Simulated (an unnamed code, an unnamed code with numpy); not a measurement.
## Carriers in SiO2

How do electrons and holes move in SiO2? Find the band edges, their curvature and the transport coefficients against doping.

Program: the unnamed code. Level of theory: DFT PBEsol, scalar-relativistic, plane waves, PAW; PAW set soft_1. Results are calculated unless marked as measured.

### 1. Set-up

The structure is trigonal, space group P3_221 (No. 154). Conventional cell: a = 4.917 Å, b = 4.917 Å, c = 5.432 Å, α = 90.00°, β = 90.00°, γ = 120.00°. Nearest to Si lie 4 O at 1.61 to 1.62 Å. O has 2 Si at 1.61 to 1.62 Å nearest. Farther neighbours and most contacts between anions are not listed.

### 2. A first look on a coarse mesh

A cheap first run: it tells metal from semiconductor and sets the mesh and the occupations of what follows.

input.yaml

```yaml
crystal:
  lattice:
    - [4.9165578074, 0.0, 0.0]
    - [-2.4582789037, 4.2578639604, 0.0]
    - [0.0, 0.0, 5.4316252501]
  atoms:
    - { symbol: Si, position: [0.0, 0.46879823, 0.33333333] }
    - { symbol: Si, position: [0.53120177, 0.53120177, 0.0] }
    - { symbol: Si, position: [0.46879823, 0.0, 0.66666667] }
    - { symbol: O, position: [0.14453836, 0.73143979, 0.5478196] }
    - { symbol: O, position: [0.58690143, 0.85546164, 0.88115293] }
    - { symbol: O, position: [0.26856021, 0.41309857, 0.21448627] }
    - { symbol: O, position: [0.41309857, 0.26856021, 0.78551373] }
    - { symbol: O, position: [0.85546164, 0.58690143, 0.11884707] }
    - { symbol: O, position: [0.73143979, 0.14453836, 0.4521804] }
kpoints:
  mp_grid: { grid: [6, 6, 4] }
hamiltonian:
  xc: pbesol
  pseudopotentials: { kind: paw, paw: { folder: soft_1 }, xc_functional: pbe }
scf:
  occupations: { method: gaussian, width: 0.1 }
output:
  forces: true
  stress: true
  eigenvalues: true
basis:
  ecutwfc: 600.0
```

Started as:

```console
dft run input.yaml --threads 4 --pin off --max-ram 16384MiB --backend cpu --events-out ev --progress --plain --runs-dir out
```

The runs that follow: relaxation; tight relaxation; bands over the whole zone; search between mesh points; locating the extrema; curvature at the band edges; boltzmann transport at constant relaxation time.

Before running: what should come out for the hole masses (mₑ)?

SiO2 has an indirect gap of 5.72 eV at this level, from K to Γ, with conductivity masses of 0.50 mₑ (from the curvature) for electrons and 3.3 mₑ for holes. The conduction valley is nearly isotropic. At 1e20 cm⁻³ and 300 K the power factor over τ is larger for holes, by a factor of 4.0; equal relaxation times are assumed, which favours heavy bands.

- gap: 5.722 eV, indirect
- valence-band maximum: K
- conduction-band minimum: Γ
- electron masses (mₑ): 0.488, 0.501, 0.501
- hole masses (mₑ): 1.49, 8.33, 8.33
- hole valleys: 2
- Seebeck coefficient at 300 K, n-type 1e19 cm⁻³ (x, y, z): -215, -215, -223 µV/K
- Seebeck coefficient at 300 K, p-type 1e19 cm⁻³ (x, y, z): 622, 622, 614 µV/K

Between 1e17 and 1e18 cm⁻³ the Seebeck coefficient of holes falls by 198 µV/K, the (k/e) ln 10 = 198 µV/K a decade of a non-degenerate gas. At 300 K and 1e18 cm⁻³ the holes give a Lorenz number of 1.30e-8 V²/K², against 1.86e-8 for one parabolic band: bands that are flat along one direction or narrow against kT pull it down (1.49e-8 in two dimensions). Holes this heavy tend to trap themselves as small polarons, for which band transport fails. Semilocal functionals usually give gaps that are too small, and light masses that are too light along with them. The PAW files were made for PBE, whichever functional acts on the valence electrons.

Measured cost of this study's runs, whether or not they are used above (unnamed code, PBEsol, SiO2, 9 atoms, k-mesh 6×6×4, cutoff 600 eV), all on 4 threads of Arm Neoverse V1, shared host:

| run | dense mesh | runs | wall time |
| --- | --- | --- | --- |
| SCF | – | 1 | 3.7 s |
| cell relaxation | – | 2 | 23 to 28 s each |
| SCF, dense-mesh levels and bands, from a saved state | 12×12×8 | 1 | 36 s |
| SCF and states at listed k-points, from a saved state | – | 3 | 7.5 to 35 s each |

Each time is that of one step. Some steps read the files of earlier runs, which need not all be listed here.

[Launcher and loader lines and one remark on files are left out of these logs.]

[Logs are printed without paths, hosts, clocks, repeated set-up lines and the standing remarks that a program may print on its own settings, such as how far it seeks lower states.]

[Hosts, paths, dates, database ids (printed as entryN), source tags and the programs' standing remarks are cut or masked in the printed files.]
